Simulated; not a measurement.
# A convergence test on VBiO4 (Clinobisvanite): k mesh of the hybrid

How far can the k mesh of the hybrid be lowered for the gap of VBiO4 (Clinobisvanite)?

Method: DFT, HSE06, plane waves, PAW, in the unnamed code.

### Step 1. Starting point

The structure is monoclinic, space group C2/c (No. 15). The conventional cell has a = 7.247 Å, b = 11.697 Å, c = 5.090 Å, α = 90.00°, β = 134.22°, γ = 90.00°. Nearest to V lie 4 O at 1.69 to 1.77 Å. Nearest to Bi lie 8 O at 2.35 to 2.63 Å. Nearest to O lie 1 V at 1.77 Å and 2 Bi at 2.35 to 2.37 Å. Nearest to O lie 1 V at 1.69 Å and 2 Bi at 2.52 to 2.63 Å. Farther neighbours and most contacts between anions are not listed.

Coordinates:

```cif
data_structure
_symmetry_space_group_name_H-M 'C2/c'
_symmetry_Int_Tables_number 15
_cell_length_a 7.2472
_cell_length_b 11.6972
_cell_length_c 5.0898
_cell_angle_alpha 90.000
_cell_angle_beta 134.225
_cell_angle_gamma 90.000
_cell_volume 309.20
loop_
_atom_site_label
_atom_site_type_symbol
_atom_site_symmetry_multiplicity
_atom_site_Wyckoff_symbol
_atom_site_fract_x
_atom_site_fract_y
_atom_site_fract_z
_atom_site_occupancy
V1 V 4 e 0.50000 0.63000 0.25000 1
Bi1 Bi 4 e 0.00000 0.63350 0.25000 1
O1 O 8 f 0.64650 0.70820 0.13880 1
O2 O 8 f 0.76060 0.94930 0.37960 1
```

The cell and positions come from the Crystallography Open Database and are kept as given unless a step says otherwise. Spin-orbit coupling is left out unless a step names it. The default PAW set here is soft_2. Its files were made with PBE.

### Step 2. k mesh of the hybrid: 2×2×2

File input.yaml:

```yaml
crystal:
  lattice:
    - [3.6235830947, -5.8486, 0.0]
    - [3.6235830947, 5.8486, 0.0]
    - [-3.5500110127, 0.0, 3.6473943918]
  atoms:
    - { symbol: V, position: [0.87, 0.13, 0.75] }
    - { symbol: V, position: [0.13, 0.87, 0.25] }
    - { symbol: Bi, position: [0.3665, 0.6335, 0.75] }
    - { symbol: Bi, position: [0.6335, 0.3665, 0.25] }
    - { symbol: O, position: [0.9383, 0.3547, 0.6388] }
    - { symbol: O, position: [0.6453, 0.0617, 0.8612] }
    - { symbol: O, position: [0.0617, 0.6453, 0.3612] }
    - { symbol: O, position: [0.3547, 0.9383, 0.1388] }
    - { symbol: O, position: [0.8113, 0.7099, 0.8796] }
    - { symbol: O, position: [0.2901, 0.1887, 0.6204] }
    - { symbol: O, position: [0.1887, 0.2901, 0.1204] }
    - { symbol: O, position: [0.7099, 0.8113, 0.3796] }
kpoints:
  mp_grid: { grid: [2, 2, 2] }
  band_path:
    path:
      - [0.0, 0.0, 0.0]
      - [0.0, 0.0, 0.5]
      - [-0.25874073, 0.25874073, 0.5]
      - [-0.74125927, -0.25874073, 0.5]
      - [-0.5, -0.5, 0.5]
      - [-0.5, 0.5, 0.0]
      - [-0.5, 0.0, 0.5]
      - [-0.5, 0.0, 0.0]
      - [0.0, 0.0, 0.3333333333]
      - [0.1666666667, 0.1666666667, 0.1666666667]
    npoints: 1
hamiltonian:
  xc: hse06
scf:
  occupations: { method: fixed }
  n_extra_bands: 8
output:
  eigenvalues: true
```

Launch:

```
$ dft run input.yaml --threads 3 --pin off --max-ram 92160MiB --backend cuda --events-out ev --progress --plain --runs-dir out --devices 1 --max-vram 13GiB
```

Numbers of over 12 decimals in the logs are rounded to 6 here.

What it wrote:

```text
scf.n_extra_bands = 8 over 52 filled bands (N_el = 104.0): the run solves 60 bands
exact exchange: scf.exx.singularity resolves to wigner_seitz, which cuts the screened interaction at the faces of the exchange supercell's Wigner-Seitz cell, so that each pair interacts once, at the shortest of its separations (the periodic images that this leaves out come, for a point-like exchange hole, to about 0.004 eV on a filled level). The cut falls within the interaction's reach, and what an exchange supercel [...]
GPUs: using 1 of 1 available (devices: 1).
Engine: dft, x86_64-unknown-linux-gnu
Pseudopotentials: kind: paw
Pseudopotential: V, paw, valence charge 13, recommended cutoff 420 eV (normal), V.paw
Pseudopotential: Bi, paw, valence charge 15, recommended cutoff 420 eV (normal), Bi.paw
Pseudopotential: O, paw, valence charge 6, recommended cutoff 420 eV (normal), O.paw
Functional definition: HSE06
  parameter a = 0.25
  parameter omega = 0.11/bohr
  exchange = pbe_x - a*pbe_x_sr(omega) + a*exact_x_sr(omega)
  correlation = pbe_c
davidson cushion auto → on  (no smearing: the cushion is to keep the highest requested band from converging to the state above it; pin scf.eigensolver.cushion to override)
device memory: the entry about to start is reckoned to put 3.4 GiB on a device that reports 39.9 GiB free (of which the cap on the GPU budget leaves the run 13.0 GiB)
GPU FFT provider: cuFFT
GPU libraries: cuBLAS 13.8.2, cuFFT 12.4.0, cuSOLVER 12.3.4
Crystal: 12 atoms, lattice volume = 154.598 Å³
Basis set: ecut = 420 eV, 3041 PW (Γ)
Bands: 60, of which v1, the nominal top of the filled ones, is band 52 counted from 1 (51 counted from 0)
Symmetry: 4 space group operations
Space group: C2/c (ITA 15), of the structure as read, at distance tolerance 5.4e-5 Å
k-points: 6 of 8
Non-local potential: V, projectors of the file, l = 0: 3, l = 1: 2, l = 2: 3, l = 3: 1
Non-local potential: Bi, projectors of the file, l = 0: 2, l = 1: 2, l = 2: 2, l = 3: 2
Non-local potential: O, projectors of the file, l = 0: 2, l = 1: 2, l = 2: 1
PAW form: soft (Blöchl's): semilocal exchange-correlation on the pseudo side does not see the compensation charge
PAW frozen core: V, regenerated for the run's functional, and the local potential with it (the file was generated under x = pbe(κ = 0.804, μ = 0.219515), c = pbe(β = 0.066725))
PAW frozen core: Bi, regenerated for the run's functional, and the local potential with it (the file was generated under x = pbe(κ = 0.804, μ = 0.219515), c = pbe(β = 0.066725))
PAW frozen core: O, regenerated for the run's functional, and the local potential with it (the file was generated under x = pbe(κ = 0.804, μ = 0.219515), c = pbe(β = 0.066725))
PAW one-centre angular grid: V, 590 points (default); XC on 64 Gauss nodes
PAW one-centre angular grid: Bi, 590 points (default); XC on 64 Gauss nodes
PAW one-centre angular grid: O, 110 points (default); XC on 96 Gauss nodes
Initial density: superposition of atomic densities (neutral atoms: chi_scale 0, normalization atom), corrected by the library's trained network
Initial wavefunctions: pseudopotential atomic-orbital guess
GPU buffer pool allocated for 82944 grid points (all kernels)
GPU transforms: local potential and band sums: pruned to the plane-wave sphere, on 45×45×36
Functional: x = pbe(κ = 0.804, μ = 0.219515), c = pbe(β = 0.066725), warm-up for x = pbe(κ = 0.804, μ = 0.219515) + 0.25 (exact − pbe) at short range (hse, ω = 0.207870 Å⁻¹), c = pbe(β = 0.066725); HSE06 as pw.x's `hse` composes it (authors' and Libxc's form: `xc: wpbeh`)
SCF iter   1: F=—  HF=-35161.072089 eV  |F-HF|=—  |Δ(HF+E_count)|=         —  Δρ=3.05e-3  dr2=1.23e-2  ethr=1.77e-3  ⟨swp⟩=6.0  Hψ=1567  notcnv=0
preconditioner: auto → none  [insulator: Δε(μ)=2.386 eV  Ē_g=13.400 eV  n_scr=36 (ndim 8)  ℏωp=28.0 eV  f_vac=0.029]
[...]
GPU transforms: local potential and band sums: pruned to the plane-wave sphere, on 45×45×36
Exchange kernel: α = 0.2500, screened, ω = 0.2079 Å⁻¹, Wigner–Seitz truncation, v(0) = 939.9708 eV·Å³, q-mesh 2×2×2, nearest image of the exchange supercell L = 10.18 Å, pair-density grid 30×30×24, without the augmentation charges, whose exchange is taken in its separable form by FFT convolution over the k-point mesh (sized by the pseudopotential files, 40×40×27 at the most), smooth part of the exact exchange by density-matrix convolution in up to 1.38 GiB of GPU memory as planned if the GPU has room (build and FFT work areas not counted)
Frozen-core exchange: fock
SCF iter   1: F=—  HF=-35163.104106 eV  |F-HF|=—  |Δ(HF+E_count)|=         —  Δρ=1.31e-4  dr2=1.57e-5  ethr=1.52e-6  ⟨swp⟩=3.0  Hψ=866  notcnv=0
preconditioner: auto → none  [insulator: Δε(μ)=3.546 eV  Ē_g=15.545 eV  n_scr=36 (ndim 8)  ℏωp=28.0 eV  f_vac=0.032]
SCF iter   2: F=—  HF=-35163.104107 eV  |F-HF|=—  |Δ(HF+E_count)|=   7.01e-7  Δρ=7.30e-5  dr2=1.05e-5  ethr=1.31e-8  ⟨swp⟩=4.0  Hψ=1158  notcnv=0
SCF iter   3: F=—  HF=-35163.104106 eV  |F-HF|=—  |Δ(HF+E_count)|=   8.69e-7  Δρ=4.26e-5  dr2=4.47e-6  ethr=8.04e-9  ⟨swp⟩=4.0  Hψ=969  notcnv=0
SCF iter   4: F=—  HF=-35163.104118 eV  |F-HF|=—  |Δ(HF+E_count)|=   1.18e-5  Δρ=3.36e-5  dr2=1.46e-6  ethr=3.19e-9  ⟨swp⟩=4.7  Hψ=1072  notcnv=0
SCF iter   5: F=—  HF=-35163.104117 eV  |F-HF|=—  |Δ(HF+E_count)|=   2.85e-7  Δρ=1.07e-5  dr2=2.20e-7  ethr=1.34e-9  ⟨swp⟩=2.3  Hψ=795  notcnv=0
iter 6 solved again at ethr=4.51e-12 eV; its pass at ethr=1.49e-10 eV (dr2=4.69e-9 eV) is discarded
SCF iter   6: F=—  HF=-35163.104117 eV  |F-HF|=—  |Δ(HF+E_count)|=   3.08e-8  Δρ=2.14e-6  dr2=1.32e-7  ethr=4.51e-12  ⟨swp⟩=4.0  Hψ=1952  notcnv=0
eigensolver tolerance schedule: the retry pair's looser diagonalisation over-reported the residual by 0.13 of it (diagonalisation noise at 0.13 of the residual, at the tolerance the schedule requests for it); recorded, not acted on — ethr = c·dr2/N_el stays at c = 1.0e-1
SCF iter   7: F=—  HF=-35163.104119 eV  |F-HF|=—  |Δ(HF+E_count)|=   1.21e-6  Δρ=1.79e-5  dr2=4.85e-7  ethr=4.00e-12  ⟨swp⟩=6.7  Hψ=1563  notcnv=0  defer=4
SCF iter   8: F=-35163.104118 eV  HF=-35163.104118 eV  |F-HF|=4.98e-9  |Δ(HF+E_count)|=   8.58e-8  Δρ=2.05e-6  dr2=3.47e-8  ethr=4.00e-12  ⟨swp⟩=5.0  Hψ=1355  notcnv=0
SCF 3 converged in 8 iterations: F = -35163.104118 eV  dr2 = 3.47e-8
hybrid outer 2: dexx = +1.690e-5 eV, tail = 2.15e-7 eV, Δε = 3.21e-3 eV (about 9.23e-5 eV left of the loop's levels)
the search or the solves at the SCF's close seem to have found levels that the self-consistency loop had missed (the run counts 1). By its estimate they hold under 1e-12 electrons; where the run keeps them, the occupations were computed again with them
device memory: the entry about to start is reckoned to put 1.3 GiB on a device that reports 41.6 GiB free (of which the cap on the GPU budget leaves the run 13.0 GiB)
NSCF: frozen V_eff on 10 k-points
hybrid SCF converged: 2 outer / 17 inner (+4 warm-up), last move |dexx| = 1.69e-5 eV, tail = 2.15e-7 eV
Stability not checked: this state was not tested for a lower state beside it, because the functional holds exact exchange (a hybrid, or Hartree-Fock), whose exchange loop this test does not read (fock_operator; see scf.lower_state_search)
Free energy (F): -35163.104118 eV
Frozen-core exchange: fock
Harris-Foulkes:  -35163.104118 eV  (|F-HF|=4.98e-9)
Internal energy: -35163.104118 eV  (E = F + TS)
E sigma→0 (E₀):  -35163.104118 eV
Fermi energy:    7.669582 eV
--- Per-component energies (eV) ---
  E_band       = -919.997890
  E_kinetic    = 2676.953118
  E_local      = -8067.184871  (includes V_loc(G=0)·N_el)
  E_nonlocal   = 1400.083911
  E_hartree    = 2948.807718
  E_xc         = -927.449509
  E_vxc        = -1093.826903  (∫ρ·V_xc dr)
  E_exx        = -315.963383  (= α·E_x^exact, valence–valence)
  E_paw        = -24723.906293  (= ΣΔE_a)
  E_vpaw       = -1101.727332  (= ΣTr[D̂ρ^β])
  E_aug_tail   = 0.018863  (compensation charges beyond the density's cutoff)
  E_ewald      = -8154.191953
  E_core_change = -0.271720  (= ΣΔE_core)
  E_smearing   = -0.000000  (= −TS)
  E_closure    = -0.000000  (closes the sum)
  Σ components = -35163.104118   (vs F -35163.104118, Δ=0.00e0)
--- Band table (eV; the first three rows and the last of 6) ---
  k-point 0: bands = [... 48 lower, 6.7408, 6.7507, 6.7896, 7.0779, 11.4666, 11.9127, 12.3028, 12.4953, ... 4 higher]
  k-point 1: bands = [... 48 lower, 6.5550, 6.5550, 7.2996, 7.2996, 11.8421, 11.8421, 12.1185, 12.1185, ... 4 higher]
  k-point 2: bands = [... 48 lower, 6.4002, 6.4425, 7.1180, 7.6696, 11.2482, 11.7106, 12.0900, 12.1025, ... 4 higher]
  k-point 5: bands = [... 48 lower, 6.5614, 6.5614, 7.4327, 7.4327, 11.9354, 11.9354, 12.0724, 12.0724, ... 4 higher]
```

Elapsed: 51 s, on 1 × NVIDIA H100 80GB HBM3 (shared by 6 runs) with 3 threads of AMD EPYC 7R13 (Zen 3), shared host; peak memory 1.3 GiB.

Reading the cycles: dr2 is the Hartree energy of the density residual (eV), the measure of convergence; HF is the Harris–Foulkes estimate of the energy, which meets the free energy F at convergence.

Numbers from this step:

```
gap                     : 3.368 eV
valence top at          : k = (0.000, 0.000, 0.333)
conduction bottom at    : k = (0.167, 0.167, 0.167)
least direct gap        : 3.477 eV
exact-exchange fraction : 0.25
```

The gap is indirect, with the least direct gap 0.11 eV higher.

### Step 3. k mesh of the hybrid: 2×2×4

input.yaml, as its differences from that of step 2:

```diff
@@ -19,3 +19,3 @@
 kpoints:
-  mp_grid: { grid: [2, 2, 2] }
+  mp_grid: { grid: [2, 2, 4] }
   band_path:
@@ -40 +40,5 @@
   eigenvalues: true
+  write_density: true
+  write_potential: true
+  elf: true
+  volumetric_format: npy
```

What it wrote:

```text
[...]
GPUs: using 1 of 1 available (devices: 1).
[...]
GPU FFT provider: cuFFT
GPU libraries: cuBLAS 13.8.2, cuFFT 12.4.0, cuSOLVER 12.3.4
Crystal: 12 atoms, lattice volume = 154.598 Å³
Basis set: ecut = 420 eV, 3041 PW (Γ)
Bands: 60, of which v1, the nominal top of the filled ones, is band 52 counted from 1 (51 counted from 0)
[... 1 set-up line as in the run before ...]
[...]
k-points: 9 of 16
[...]
Fermi energy:    7.714063 eV
[...]
--- Band table (eV; the first three rows and the last of 9) ---
  k-point 0: bands = [... 48 lower, 6.7424, 6.7434, 6.7908, 7.0782, 11.4733, 11.9152, 12.3035, 12.5018, ... 4 higher]
  k-point 1: bands = [... 48 lower, 6.3898, 6.5973, 6.8659, 7.7141, 11.5092, 11.6696, 11.9422, 12.1245, ... 4 higher]
  k-point 2: bands = [... 48 lower, 6.5558, 6.5558, 7.3078, 7.3078, 11.8385, 11.8385, 12.1263, 12.1263, ... 4 higher]
  k-point 8: bands = [... 48 lower, 6.5623, 6.5623, 7.4420, 7.4420, 11.9331, 11.9331, 12.0779, 12.0779, ... 4 higher]
[key lines of the parts left out:]
Free energy (F): -35163.111386 eV
```

The job ended after 49 s (1 × NVIDIA H100 80GB HBM3 (shared by 6 runs) with 3 threads; peak memory 1.4 GiB; 47 s of CPU time).

Numbers from this step:

- gap: 3.359 eV
- valence top at: k = (0.000, 0.000, 0.333)
- conduction bottom at: k = (0.167, 0.167, 0.167)
- least direct gap: 3.466 eV

The gap is 3.359 eV, −0.009 eV from the run before at this level.

### Step 4. k mesh of the hybrid: 4×4×4

input.yaml, as its differences from that of step 3:

```diff
@@ -19,3 +19,3 @@
 kpoints:
-  mp_grid: { grid: [2, 2, 4] }
+  mp_grid: { grid: [4, 4, 4] }
   band_path:
@@ -40,5 +40 @@
   eigenvalues: true
-  write_density: true
-  write_potential: true
-  elf: true
-  volumetric_format: npy
```

What it wrote:

```text
[...]
GPUs: using 1 of 1 available (devices: 1).
[...]
GPU FFT provider: cuFFT
GPU libraries: cuBLAS 13.8.2, cuFFT 12.4.0, cuSOLVER 12.3.4
Crystal: 12 atoms, lattice volume = 154.598 Å³
Basis set: ecut = 420 eV, 3041 PW (Γ)
Bands: 60, of which v1, the nominal top of the filled ones, is band 52 counted from 1 (51 counted from 0)
[... 1 set-up line as in the run before ...]
[...]
k-points: 24 of 64
[...]
Fermi energy:    7.718209 eV
[...]
--- Band table (eV; the first three rows and the last of 24) ---
  k-point 0: bands = [... 48 lower, 6.7429, 6.7442, 6.7908, 7.0784, 11.4730, 11.9148, 12.3034, 12.5012, ... 4 higher]
  k-point 1: bands = [... 48 lower, 6.3899, 6.5972, 6.8662, 7.7154, 11.5078, 11.6694, 11.9419, 12.1245, ... 4 higher]
  k-point 2: bands = [... 48 lower, 6.5558, 6.5558, 7.3073, 7.3073, 11.8391, 11.8391, 12.1262, 12.1262, ... 4 higher]
  k-point 23: bands = [... 48 lower, 6.5623, 6.5623, 7.4411, 7.4411, 11.9333, 11.9333, 12.0781, 12.0781, ... 4 higher]
[key lines of the parts left out:]
Free energy (F): -35163.110865 eV
```

It took 81 s on 1 × NVIDIA H100 80GB HBM3 (shared by 6 runs) with 3 threads; peak memory 1.9 GiB; 2.3 min of CPU time.

This step gave:

* gap: 3.359 eV
* valence top at: k = (0.000, 0.000, 0.333)
* conduction bottom at: k = (0.167, 0.167, 0.167)
* least direct gap: 3.466 eV

The gap is 3.359 eV, −0.001 eV from the run before at this level.

### Step 5. k mesh of the hybrid: 4×4×6

input.yaml, as its differences from that of step 4:

```diff
@@ -19,3 +19,3 @@
 kpoints:
-  mp_grid: { grid: [4, 4, 4] }
+  mp_grid: { grid: [4, 4, 6] }
   band_path:
```

What it wrote:

```text
[...]
GPUs: using 1 of 1 available (devices: 1).
[...]
GPU FFT provider: cuFFT
GPU libraries: cuBLAS 13.8.2, cuFFT 12.4.0, cuSOLVER 12.3.4
Crystal: 12 atoms, lattice volume = 154.598 Å³
Basis set: ecut = 420 eV, 3041 PW (Γ)
Bands: 60, of which v1, the nominal top of the filled ones, is band 52 counted from 1 (51 counted from 0)
[... 1 set-up line as in the run before ...]
[...]
k-points: 34 of 96
[...]
Fermi energy:    7.817906 eV
[...]
--- Band table (eV; the first three rows and the last of 34) ---
  k-point 0: bands = [... 48 lower, 6.7429, 6.7441, 6.7908, 7.0784, 11.4730, 11.9148, 12.3034, 12.5012, ... 4 higher]
  k-point 1: bands = [... 48 lower, 6.4579, 6.7902, 6.8553, 7.3703, 11.5285, 11.8922, 11.9283, 12.1170, ... 4 higher]
  k-point 2: bands = [... 48 lower, 6.4951, 6.6427, 6.8536, 7.8179, 11.3941, 11.8126, 11.9495, 12.2639, ... 4 higher]
  k-point 33: bands = [... 48 lower, 6.5623, 6.5623, 7.4412, 7.4412, 11.9333, 11.9333, 12.0781, 12.0781, ... 4 higher]
[key lines of the parts left out:]
Free energy (F): -35163.111041 eV
```

Run time: 2.1 min. Hardware: 1 × NVIDIA H100 80GB HBM3 (shared by 6 runs) with 3 threads; peak memory 2.2 GiB.

This step gave:

```
gap                  : 3.359 eV
valence top at       : k = (0.000, 0.000, 0.333)
conduction bottom at : k = (0.167, 0.167, 0.167)
least direct gap     : 3.448 eV
```

The gap is 3.359 eV, as in the run before at this level.

### Step 6. The series

Differences are against the last row; a negative gap means that bands overlap, and a run with a band path holds that path's time. Times are wall times on 1 × NVIDIA H100 80GB HBM3 (shared by 6 runs) with 3 threads of AMD EPYC 7R13 (Zen 3), shared host, good to a factor of about two.

```
k mesh of the hybrid  gap (eV)  direct gap (eV)  gap error (eV)  energy error (meV/atom)  irreducible k     time
               2×2×2     3.368            3.477          +0.009                     +0.6              6     51 s
               2×2×4     3.359            3.466          +0.001                     +0.0              9     49 s
               4×4×4     3.359            3.466          +0.000                     +0.0             24     81 s
               4×4×6     3.359            3.448          +0.000                     +0.0             34  2.1 min
```

### Step 7. Results

| Property | Result |
| --- | --- |
| 2×2×2 | 3.368 eV |
| 2×2×4 | 3.359 eV |
| 4×4×4 | 3.359 eV |
| 4×4×6 | 3.359 eV |

In words: The gap holds to 0.02 eV from 2×2×2 on, the cheapest setting tried. At 2×2×2 the gap is off by +0.009 eV and the energy by +1 meV/atom. The gap is read over the mesh and added points near the edges, so meshes differ mainly through the density and, for a hybrid, the exchange operator. The runs have no spin polarisation. For a closed low-spin shell that is the natural state; where a d or f shell is open it is a constraint, and the gap is then not the crystal's own.

[Paths, hosts, dates, memory and timing lines, banners, echoed tables and standing remarks are left out of the program output.]

[Logs are printed without paths, hosts, clocks, repeated set-up lines and the standing remarks that a program may print on its own settings, such as how far it seeks lower states.]

[Runs of the session that timed out or met a known fault of the program may be left out.]

[Cells called generated may have been cut or substituted from an entry of the Crystallography Open Database or the Materials Project.]

[Hosts, paths, dates, database ids (printed as entryN), source tags and the programs' standing remarks are cut or masked in the printed files.]
